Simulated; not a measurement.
## Collinear magnetic orders of MnF3

Aim: find out whether MnF3 carries moments, and which collinear order costs least.

Calculated with an electronic-structure code; r²SCAN with U = 2 eV on Mn d; plane-wave spin-polarised DFT, collinear, default PAW files, self-consistent single point.

This is a report of a sequence of runs, with most program output left out.

In doubt: couplings from runs with rigid moments are approximate, which bears on exchange couplings and what follows from them.

**1. Set-up**

The structure is monoclinic, space group C2/c (No. 15). Conventional cell: a = 8.904 Å, b = 5.037 Å, c = 5.493 Å, α = 90.00°, β = 125.40°, γ = 90.00°. Mn has 6 F at 1.79 to 2.09 Å nearest. Nearest to F lie 2 Mn at 1.79 to 2.09 Å. F has 2 Mn at 1.91 Å nearest. Farther neighbours and most contacts between anions are not listed.

As a file:

```cif
data_structure
_symmetry_space_group_name_H-M 'P 1'
_symmetry_Int_Tables_number 1
_cell_length_a 5.1150
_cell_length_b 5.1150
_cell_length_c 5.4932
_cell_angle_alpha 120.280
_cell_angle_beta 120.280
_cell_angle_gamma 58.994
_cell_volume 100.41
loop_
_atom_site_label
_atom_site_type_symbol
_atom_site_fract_x
_atom_site_fract_y
_atom_site_fract_z
_atom_site_occupancy
Mn1 Mn 0.00000 0.50000 0.50000 1
Mn2 Mn 0.50000 0.00000 0.00000 1
F3 F 0.84000 0.76800 0.23200 1
F4 F 0.23200 0.16000 0.26800 1
F5 F 0.16000 0.23200 0.76800 1
F6 F 0.76800 0.84000 0.73200 1
F7 F 0.63300 0.36700 0.25000 1
F8 F 0.36700 0.63300 0.75000 1
```

**2. Run 1 (ferro ++)**

A self-consistent run from these starting moments shows which magnetic state they lead to.

All moments start parallel, the simplest order.

The input, input.yaml:

```yaml
crystal:
  lattice:
    - [4.452, -2.5185, 0.0]
    - [4.452, 2.5185, 0.0]
    - [-3.1822884822, 0.0, 4.4775418357]
  atoms:
    - { symbol: Mn, position: [0.0, 0.5, 0.5], spin: 4.5 }
    - { symbol: Mn, position: [0.5, 0.0, 0.0], spin: 4.5 }
    - { symbol: F, position: [0.84, 0.768, 0.232] }
    - { symbol: F, position: [0.232, 0.16, 0.268] }
    - { symbol: F, position: [0.16, 0.232, 0.768] }
    - { symbol: F, position: [0.768, 0.84, 0.732] }
    - { symbol: F, position: [0.633, 0.367, 0.25] }
    - { symbol: F, position: [0.367, 0.633, 0.75] }
magnetization:
  spin_polarized: true
kpoints:
  mp_grid: { grid: [8, 8, 8] }
hamiltonian:
  xc: r2scan
  hubbard:
    sites: [{ species: Mn, l: d, u_eff: 2.0 }]
    projectors: ortho-atomic
scf:
  occupations: { method: fermi_dirac, width: 0.02 }
checkpoint:
  write: ground.run
  compress: false
  write_wavefunctions: false
  write_every: 100000
output:
  write_density: true
  write_potential: true
  elf: true
  volumetric_format: npy
```

Run with:

```bash
dft run input.yaml --threads 4 --pin off --max-ram 8192MiB --backend cpu --events-out ev --progress --plain --runs-dir out
```

Elapsed: 61 s, on 4 threads of AMD EPYC 7B13 (Zen 3), shared host; peak memory 1.9 GiB; 3.8 min of CPU time.

Site moment by atom:

```csv
atom,site moment (μB)
Mn1,3.26
Mn2,3.26
F3,0.04
F4,0.04
F5,0.04
F6,0.04
F7,0.02
F8,0.02
```

The run ends ferromagnetic, with moments up to 3.26 μB.

Spin density in the ab plane of the conventional cell at fractional z = 0.232, with atoms of F within 0.2 Å of it.

Values in units of 1e-2 e/Å³, 8 rows by 16 columns, each cell a mean:
```
 0.0  0.6  4.7  4.4  1.1  1.9  0.2  0.3  5.1  0.1  0.8  0.9  8.3  6.9  0.8  0.0
 0.0  0.1 -0.2 -0.4  4.0  8.1  2.1 -0.1  3.2  0.7  3.3  1.9 -0.1  0.1  0.1  0.0
 0.0  0.0  0.0  0.4  2.3  4.8  2.3  0.1  0.0  0.7  1.7  0.9  0.1  0.0  0.0  0.0
 0.4  0.0  0.0  0.2  1.0 -1.8  0.1  0.1  0.0  0.1  1.9  4.8  0.5  0.1  0.0  0.2
 5.1  0.1  0.8  0.9  8.3  6.9  0.8  0.0  0.0  0.6  4.7  4.4  1.1  1.9  0.2  0.3
 3.2  0.7  3.3  1.9 -0.1  0.1  0.1  0.0  0.0  0.1 -0.2 -0.4  4.0  8.1  2.1 -0.1
 0.0  0.7  1.7  0.9  0.1  0.0  0.0  0.0  0.0  0.0  0.0  0.4  2.3  4.8  2.3  0.1
 0.0  0.1  1.9  4.8  0.5  0.1  0.0  0.2  0.4  0.0  0.0  0.2  1.0 -1.8  0.1  0.1
```
Columns run along a (8.9 Å), rows up along b (5.0 Å), edges of the conventional cell, whose origin can differ from the input's. Atoms in or near the plane, at fractional coordinates: F at (0.30, 0.46), F at (0.80, 0.96), F at (0.20, 0.96), F at (0.70, 0.46), F at (0.00, 0.37), F at (0.50, 0.87).

Valence density in the ab plane of the conventional cell at fractional z = 0.232, with atoms of F within 0.2 Å of it. It is the smooth field of the valence electrons, not physical close to the nuclei.

Values in units of 1e0 e/Å³, 8 rows by 16 columns, each cell a mean:
```
0.0 0.4 5.0 6.0 0.8 0.1 0.6 5.2 6.0 0.7 0.1 0.7 6.2 6.5 0.7 0.0
0.0 0.1 0.5 0.6 0.2 0.2 0.6 4.2 4.8 0.6 0.1 0.2 0.6 0.6 0.1 0.0
0.0 0.0 0.0 0.1 0.3 0.4 0.2 0.3 0.3 0.2 0.3 0.3 0.1 0.0 0.0 0.0
0.4 0.1 0.1 0.5 3.9 4.1 0.5 0.1 0.0 0.3 3.2 3.9 0.5 0.1 0.1 0.4
6.0 0.7 0.1 0.7 6.2 6.5 0.7 0.0 0.0 0.4 5.0 6.0 0.8 0.1 0.6 5.2
4.8 0.6 0.1 0.2 0.6 0.6 0.1 0.0 0.0 0.1 0.5 0.6 0.2 0.2 0.6 4.2
0.3 0.2 0.3 0.3 0.1 0.0 0.0 0.0 0.0 0.0 0.0 0.1 0.3 0.4 0.2 0.3
0.0 0.3 3.2 3.9 0.5 0.1 0.1 0.4 0.4 0.1 0.1 0.5 3.9 4.1 0.5 0.1
```
Columns run along a (8.9 Å), rows up along b (5.0 Å), edges of the conventional cell, whose origin can differ from the input's. Atoms in or near the plane, at fractional coordinates: F at (0.30, 0.46), F at (0.80, 0.96), F at (0.20, 0.96), F at (0.70, 0.46), F at (0.00, 0.37), F at (0.50, 0.87).

ELF in the ab plane of the conventional cell at fractional z = 0.232, with atoms of F within 0.2 Å of it. It is the smooth field of the valence electrons, not physical close to the nuclei.

Values, 8 rows by 16 columns, each cell a mean:
```
0.08 0.60 0.77 0.72 0.53 0.09 0.46 0.75 0.74 0.54 0.09 0.52 0.72 0.74 0.65 0.12
0.03 0.27 0.53 0.45 0.16 0.08 0.36 0.73 0.73 0.46 0.07 0.16 0.47 0.56 0.32 0.04
0.06 0.02 0.03 0.10 0.24 0.22 0.12 0.33 0.36 0.13 0.23 0.26 0.11 0.04 0.02 0.05
0.58 0.23 0.06 0.49 0.73 0.72 0.46 0.06 0.04 0.41 0.74 0.75 0.53 0.07 0.18 0.55
0.74 0.54 0.09 0.52 0.72 0.74 0.65 0.12 0.08 0.60 0.77 0.72 0.53 0.09 0.46 0.75
0.73 0.46 0.07 0.16 0.47 0.56 0.32 0.04 0.03 0.27 0.53 0.45 0.16 0.08 0.36 0.73
0.36 0.13 0.23 0.26 0.11 0.04 0.02 0.05 0.06 0.02 0.03 0.10 0.24 0.22 0.12 0.33
0.04 0.41 0.74 0.75 0.53 0.07 0.18 0.55 0.58 0.23 0.06 0.49 0.73 0.72 0.46 0.06
```
Columns run along a (8.9 Å), rows up along b (5.0 Å), edges of the conventional cell, whose origin can differ from the input's. Atoms in or near the plane, at fractional coordinates: F at (0.30, 0.46), F at (0.80, 0.96), F at (0.20, 0.96), F at (0.70, 0.46), F at (0.00, 0.37), F at (0.50, 0.87).

**3. Start 2: antiferro +−**

Now an order with opposed moments, at the same cutoff and smearing.

The shells start from the occupation matrices of the lowest run so far, in the hope that the orders share one orbital state.

The input, input.yaml:

```yaml
crystal:
  lattice:
    - [4.452, -2.5185, 0.0]
    - [4.452, 2.5185, 0.0]
    - [-3.1822884822, 0.0, 4.4775418357]
  atoms:
    - { symbol: Mn, position: [0.0, 0.5, 0.5], spin: 4.5 }
    - { symbol: Mn, position: [0.5, 0.0, 0.0], spin: -4.5 }
    - { symbol: F, position: [0.84, 0.768, 0.232] }
    - { symbol: F, position: [0.232, 0.16, 0.268] }
    - { symbol: F, position: [0.16, 0.232, 0.768] }
    - { symbol: F, position: [0.768, 0.84, 0.732] }
    - { symbol: F, position: [0.633, 0.367, 0.25] }
    - { symbol: F, position: [0.367, 0.633, 0.75] }
magnetization:
  spin_polarized: true
kpoints:
  mp_grid: { grid: [8, 8, 8] }
hamiltonian:
  xc: r2scan
  hubbard:
    occupation_matrices:
      a0_more:
        matrix:
          - [0.9936, 0.003, -0.0031, -0.0036, -0.0004]
          - [0.003, 0.8998, 0.1547, 0.119, -0.0022]
          - [-0.0031, 0.1547, 0.674, -0.2432, -0.0219]
          - [-0.0036, 0.119, -0.2432, 0.8101, -0.0159]
          - [-0.0004, -0.0022, -0.0219, -0.0159, 0.9816]
      a0_less:
        matrix:
          - [0.0745, -0.0022, -0.0099, 0.0108, 0.0086]
          - [-0.0022, 0.1245, -0.0288, -0.0378, 0.0124]
          - [-0.0099, -0.0288, 0.1597, 0.0669, 0.0197]
          - [0.0108, -0.0378, 0.0669, 0.1127, 0.0015]
          - [0.0086, 0.0124, 0.0197, 0.0015, 0.0957]
      a1_more:
        matrix:
          - [0.9936, 0.003, 0.0031, -0.0036, 0.0004]
          - [0.003, 0.8998, -0.1547, 0.119, 0.0022]
          - [0.0031, -0.1547, 0.674, 0.2432, -0.0219]
          - [-0.0036, 0.119, 0.2432, 0.8101, 0.0159]
          - [0.0004, 0.0022, -0.0219, 0.0159, 0.9816]
      a1_less:
        matrix:
          - [0.0745, -0.0022, 0.0099, 0.0108, -0.0086]
          - [-0.0022, 0.1245, 0.0288, -0.0378, -0.0124]
          - [0.0099, 0.0288, 0.1597, -0.0669, 0.0197]
          - [0.0108, -0.0378, -0.0669, 0.1127, -0.0015]
          - [-0.0086, -0.0124, 0.0197, -0.0015, 0.0957]
    sites:
      - { site: 0, l: d, u_eff: 2.0, starting_ns: [{ spin: up, occupation_matrix: a0_more }, { spin: down, occupation_matrix: a0_less }] }
      - { site: 1, l: d, u_eff: 2.0, starting_ns: [{ spin: up, occupation_matrix: a1_less }, { spin: down, occupation_matrix: a1_more }] }
    projectors: ortho-atomic
scf:
  occupations: { method: fermi_dirac, width: 0.02 }
  lower_state_search: "off"
checkpoint:
  write: ground.run
  compress: false
  write_wavefunctions: false
  write_every: 100000
```

Elapsed: 81 s, on 4 threads; peak memory 2.8 GiB.

Site moment by atom:

```
atom  site moment (μB)
 Mn1              3.20
 Mn2             -3.20
  F3              0.02
  F4             -0.02
  F5              0.02
  F6             -0.02
  F7              0.00
  F8              0.00
```

The run ends antiferromagnetic, with moments up to 3.20 μB, 11.9 meV an atom above the first run in free energy.

**4. Start 3: antiferro q=(0,0,1/2) +−+−**

Wavevectors q are in fractions of the reciprocal vectors of the first cell as typed.

The shells start from the occupation matrices of the lowest run so far, in the hope that the orders share one orbital state.

This order needs a doubled cell of 16 atoms.

Edit input.yaml of step 3 so:

```diff
@@ -4,12 +4,20 @@
     - [4.452, 2.5185, 0.0]
-    - [-3.1822884822, 0.0, 4.4775418357]
+    - [-6.3645769644, 0.0, 8.9550836714]
   atoms:
-    - { symbol: Mn, position: [0.0, 0.5, 0.5], spin: 4.5 }
-    - { symbol: Mn, position: [0.5, 0.0, 0.0], spin: -4.5 }
-    - { symbol: F, position: [0.84, 0.768, 0.232] }
-    - { symbol: F, position: [0.232, 0.16, 0.268] }
-    - { symbol: F, position: [0.16, 0.232, 0.768] }
-    - { symbol: F, position: [0.768, 0.84, 0.732] }
-    - { symbol: F, position: [0.633, 0.367, 0.25] }
-    - { symbol: F, position: [0.367, 0.633, 0.75] }
+    - { symbol: Mn, position: [0.0, 0.5, 0.25], spin: 4.5 }
+    - { symbol: Mn, position: [0.0, 0.5, 0.75], spin: -4.5 }
+    - { symbol: Mn, position: [0.5, 0.0, 0.0], spin: 4.5 }
+    - { symbol: Mn, position: [0.5, 0.0, 0.5], spin: -4.5 }
+    - { symbol: F, position: [0.84, 0.768, 0.116] }
+    - { symbol: F, position: [0.84, 0.768, 0.616] }
+    - { symbol: F, position: [0.232, 0.16, 0.134] }
+    - { symbol: F, position: [0.232, 0.16, 0.634] }
+    - { symbol: F, position: [0.16, 0.232, 0.384] }
+    - { symbol: F, position: [0.16, 0.232, 0.884] }
+    - { symbol: F, position: [0.768, 0.84, 0.366] }
+    - { symbol: F, position: [0.768, 0.84, 0.866] }
+    - { symbol: F, position: [0.633, 0.367, 0.125] }
+    - { symbol: F, position: [0.633, 0.367, 0.625] }
+    - { symbol: F, position: [0.367, 0.633, 0.375] }
+    - { symbol: F, position: [0.367, 0.633, 0.875] }
 magnetization:
@@ -17,3 +25,3 @@
 kpoints:
-  mp_grid: { grid: [8, 8, 8] }
+  mp_grid: { grid: [8, 8, 4] }
 hamiltonian:
@@ -52,3 +60,5 @@
       - { site: 0, l: d, u_eff: 2.0, starting_ns: [{ spin: up, occupation_matrix: a0_more }, { spin: down, occupation_matrix: a0_less }] }
-      - { site: 1, l: d, u_eff: 2.0, starting_ns: [{ spin: up, occupation_matrix: a1_less }, { spin: down, occupation_matrix: a1_more }] }
+      - { site: 1, l: d, u_eff: 2.0, starting_ns: [{ spin: up, occupation_matrix: a0_less }, { spin: down, occupation_matrix: a0_more }] }
+      - { site: 2, l: d, u_eff: 2.0, starting_ns: [{ spin: up, occupation_matrix: a1_more }, { spin: down, occupation_matrix: a1_less }] }
+      - { site: 3, l: d, u_eff: 2.0, starting_ns: [{ spin: up, occupation_matrix: a1_less }, { spin: down, occupation_matrix: a1_more }] }
     projectors: ortho-atomic
```

The job ended after 3.2 min (4 threads; peak memory 3.6 GiB; 13 min of CPU time).

Site moment by atom:

```csv
atom,site moment (μB)
Mn1,3.23
Mn2,-3.23
Mn3,3.23
Mn4,-3.23
F5,0.03
F6,-0.03
F7,0.03
F8,-0.03
F9,0.01
F10,-0.01
F11,-0.01
F12,0.01
F13,0.02
F14,-0.02
F15,0.00
F16,0.00
```

The run ends antiferromagnetic, with moments up to 3.23 μB, 5.45 meV an atom above the first run in free energy.

**5. Start 4: antiferro q=(0,1/2,0) +−+−**

The shells start from the occupation matrices of the lowest run so far, in the hope that the orders share one orbital state.

This order needs a doubled cell of 16 atoms.

This run holds the same structure in another cell (b 5.115 → 10.230 Å, c 10.986 → 5.493 Å).

input.yaml, the sections that differ from step 4:

```yaml
crystal:
  lattice:
    - [4.452, -2.5185, 0.0]
    - [8.904, 5.037, 0.0]
    - [-3.1822884822, 0.0, 4.4775418357]
  atoms:
    - { symbol: Mn, position: [0.0, 0.25, 0.5], spin: 4.5 }
    - { symbol: Mn, position: [0.0, 0.75, 0.5], spin: -4.5 }
    - { symbol: Mn, position: [0.5, 0.0, 0.0], spin: 4.5 }
    - { symbol: Mn, position: [0.5, 0.5, 0.0], spin: -4.5 }
    - { symbol: F, position: [0.84, 0.384, 0.232] }
    - { symbol: F, position: [0.84, 0.884, 0.232] }
    - { symbol: F, position: [0.232, 0.08, 0.268] }
    - { symbol: F, position: [0.232, 0.58, 0.268] }
    - { symbol: F, position: [0.16, 0.116, 0.768] }
    - { symbol: F, position: [0.16, 0.616, 0.768] }
    - { symbol: F, position: [0.768, 0.42, 0.732] }
    - { symbol: F, position: [0.768, 0.92, 0.732] }
    - { symbol: F, position: [0.633, 0.1835, 0.25] }
    - { symbol: F, position: [0.633, 0.6835, 0.25] }
    - { symbol: F, position: [0.367, 0.3165, 0.75] }
    - { symbol: F, position: [0.367, 0.8165, 0.75] }
kpoints:
  mp_grid: { grid: [8, 4, 8] }
# magnetization, hamiltonian, scf, checkpoint: as in step 4
```

Run time: 5 min. Hardware: 4 threads; peak memory 5.4 GiB.

Residual by cycle:

cycle, log10 residual and a bar from the least value:
```
        1        2.6 ##############################
        2        1.0 #########################
        3        0.5 #######################
        5       -0.7 ####################
        6       -0.9 ###################
        7       -1.9 ################
        8       -2.6 ##############
        9       -3.5 ###########
       10       -3.8 ##########
       12       -5.6 ####
       13       -6.0 ###
       14       -7.0
```

The run was cut off at its time limit.

After 14 cycles the residual stands at 9.3e-8.

**6. Order 5, typed as antiferro q=(1/2,1/2,0) +−+−**

The shells start from the occupation matrices of the lowest run so far, in the hope that the orders share one orbital state.

The cell is doubled to 16 atoms to hold this order.

This run holds the same structure in another cell (a 5.115 → 10.230 Å, b 5.115 → 8.904 Å, c 10.986 → 5.493 Å, α 120.3 → 125.4°, γ 59.0 → 29.5°).

input.yaml, the sections that differ from step 5:

```yaml
crystal:
  lattice:
    - [8.904, -5.037, 0.0]
    - [8.904, 0.0, 0.0]
    - [-3.1822884822, 0.0, 4.4775418357]
  atoms:
    - { symbol: Mn, position: [0.75, 0.5, 0.5], spin: 4.5 }
    - { symbol: Mn, position: [0.25, 0.5, 0.5], spin: -4.5 }
    - { symbol: Mn, position: [0.25, 0.0, 0.0], spin: 4.5 }
    - { symbol: Mn, position: [0.75, 0.0, 0.0], spin: -4.5 }
    - { symbol: F, position: [0.036, 0.768, 0.232] }
    - { symbol: F, position: [0.536, 0.768, 0.232] }
    - { symbol: F, position: [0.036, 0.16, 0.268] }
    - { symbol: F, position: [0.536, 0.16, 0.268] }
    - { symbol: F, position: [0.964, 0.232, 0.768] }
    - { symbol: F, position: [0.464, 0.232, 0.768] }
    - { symbol: F, position: [0.964, 0.84, 0.732] }
    - { symbol: F, position: [0.464, 0.84, 0.732] }
    - { symbol: F, position: [0.133, 0.367, 0.25] }
    - { symbol: F, position: [0.633, 0.367, 0.25] }
    - { symbol: F, position: [0.867, 0.633, 0.75] }
    - { symbol: F, position: [0.367, 0.633, 0.75] }
kpoints:
  mp_grid: { grid: [4, 8, 8] }
# magnetization, hamiltonian, scf, checkpoint: as in step 5
```

It took 2.1 min on 4 threads; peak memory 3.7 GiB; 8.3 min of CPU time.

The run ends antiferromagnetic, with moments up to 3.25 μB, 1.67 meV an atom above the first run in free energy.

**7. Order 6, typed as antiferro q=(1/2,1/2,1/2) +−+−**

To compare like with like, the orbital state of the lowest run so far is carried over.

The cell is doubled to 16 atoms to hold this order.

This run holds the same structure in another cell (c 5.493 → 5.292 Å, α 125.4 → 76.1°, β 120.3 → 63.7°).

input.yaml, the sections that differ from step 6:

```yaml
crystal:
  lattice:
    - [8.904, -5.037, 0.0]
    - [8.904, 0.0, 0.0]
    - [1.2697115178, -2.5185, 4.4775418357]
  atoms:
    - { symbol: Mn, position: [0.5, 0.5, 0.5], spin: 4.5 }
    - { symbol: Mn, position: [0.0, 0.5, 0.5], spin: -4.5 }
    - { symbol: Mn, position: [0.25, 0.0, 0.0], spin: 4.5 }
    - { symbol: Mn, position: [0.75, 0.0, 0.0], spin: -4.5 }
    - { symbol: F, position: [0.92, 0.768, 0.232] }
    - { symbol: F, position: [0.42, 0.768, 0.232] }
    - { symbol: F, position: [0.902, 0.16, 0.268] }
    - { symbol: F, position: [0.402, 0.16, 0.268] }
    - { symbol: F, position: [0.58, 0.232, 0.768] }
    - { symbol: F, position: [0.08, 0.232, 0.768] }
    - { symbol: F, position: [0.598, 0.84, 0.732] }
    - { symbol: F, position: [0.098, 0.84, 0.732] }
    - { symbol: F, position: [0.008, 0.367, 0.25] }
    - { symbol: F, position: [0.508, 0.367, 0.25] }
    - { symbol: F, position: [0.492, 0.633, 0.75] }
    - { symbol: F, position: [0.992, 0.633, 0.75] }
# magnetization, kpoints, hamiltonian, scf, checkpoint: as in step 6
```

It took 1.9 min on 4 threads; peak memory 3.2 GiB.

The run ends antiferromagnetic, with moments up to 3.23 μB, 5.39 meV an atom above the first run in free energy.

**8. Energies of the orders**

Lowest of the starts tried; no proof of the ground state. Ranking, by row:

```
                   typed order        final state  order kept  energy over the lowest (meV an atom)  energy (meV a magnetic atom)  largest moment (μB)  net moment (μB a cell)  atoms
                      ferro ++      ferromagnetic         yes                                     0                             0                3.262                       8      8
  antiferro q=(1/2,1/2,0) +-+-  antiferromagnetic         yes                                  1.67                         6.679                3.247                       0     16
antiferro q=(1/2,1/2,1/2) +-+-  antiferromagnetic         yes                                 5.393                         21.57                3.233                       0     16
    antiferro q=(0,0,1/2) +-+-  antiferromagnetic         yes                                 5.453                         21.81                3.234                       0     16
                  antiferro +-  antiferromagnetic         yes                                  11.9                         47.58                3.204                       0      8
```

**9. Against a Heisenberg model**

Couplings from a run on the lowest state (rigid moments), the nearest shells, then any above a tenth of the largest J:

| pair | distance (Å) | mean J (meV) | range within the shell (meV) |
| --- | --- | --- | --- |
| Mn–Mn | 3.63 | 1.20 | 0 |
| Mn–Mn | 3.73 | 4.73 | 0 |
| Mn–Mn | 5.04 | -0.0056 | 0 |
| Mn–Mn | 5.11 | -0.0150 | 0.21 |
| Mn–Mn | 5.29 | 0.00734 | 0.17 |
| Mn–Mn | 5.49 | -0.0444 | 0 |
| Mn–Mn | 6.21 | 0.0039 | 0 |
| Mn–Mn | 6.44 | -0.00503 | 0 |

With E = −Σ J e·e over ordered pairs, summed pair by pair out to 11.87 Å, the orders cost (meV a magnetic atom):

| typed order | self-consistent | from the couplings |
| --- | --- | --- |
| ferro ++ | 0.0 | 0.0 |
| antiferro q=(1/2,1/2,0) +-+- | 6.7 | 4.7 |
| antiferro q=(1/2,1/2,1/2) +-+- | 21.6 | 19.5 |
| antiferro q=(0,0,1/2) +-+- | 21.8 | 19.7 |
| antiferro +- | 47.6 | 42.6 |

**10. Summary of results**

| Quantity | Value |
| --- | --- |
| lowest state found | ferromagnetic (typed ferro ++) |
| largest site moment in that state | 3.26 μB |
| net moment a cell in that state | 8 μB |
| next state | antiferromagnetic, 6.68 meV a magnetic atom higher |

Of the runs that finished, the ferromagnetic state from the start «ferro ++» lies lowest, with moments up to 3.26 μB, 6.7 meV a magnetic atom below the next, an antiferromagnetic state. The moments on Mn change by no more than 2 % between the orders, so they keep their size. The couplings rank the orders as the self-consistent runs do; the largest miss is 5.02 meV, on an order at 47.6 meV. Not in the ranking, since the run did not finish: «antiferro q=(0,1/2,0) +−+−».

Caveats: Only 5 distinct collinear end states were compared; further patterns, canted and longer-period orders are not in the ranking. The cell is a database entry; whether it is the phase that this substance takes at low temperature was not checked, so the results belong to this structure alone.

[Logs and program files are shortened in this print: banners, set-up blocks, solver, clock and traceback lines can be left out without a mark of their own.]

[Logs are printed without paths, hosts, clocks, repeated set-up lines and the standing remarks that a program may print on its own settings, such as how far it seeks lower states.]

[Hosts, paths, dates, database ids (printed as entryN), source tags and the programs' standing remarks are cut or masked in the printed files.]

[Where a cell is said to come from a database of computed structures, the database is the Materials Project.]
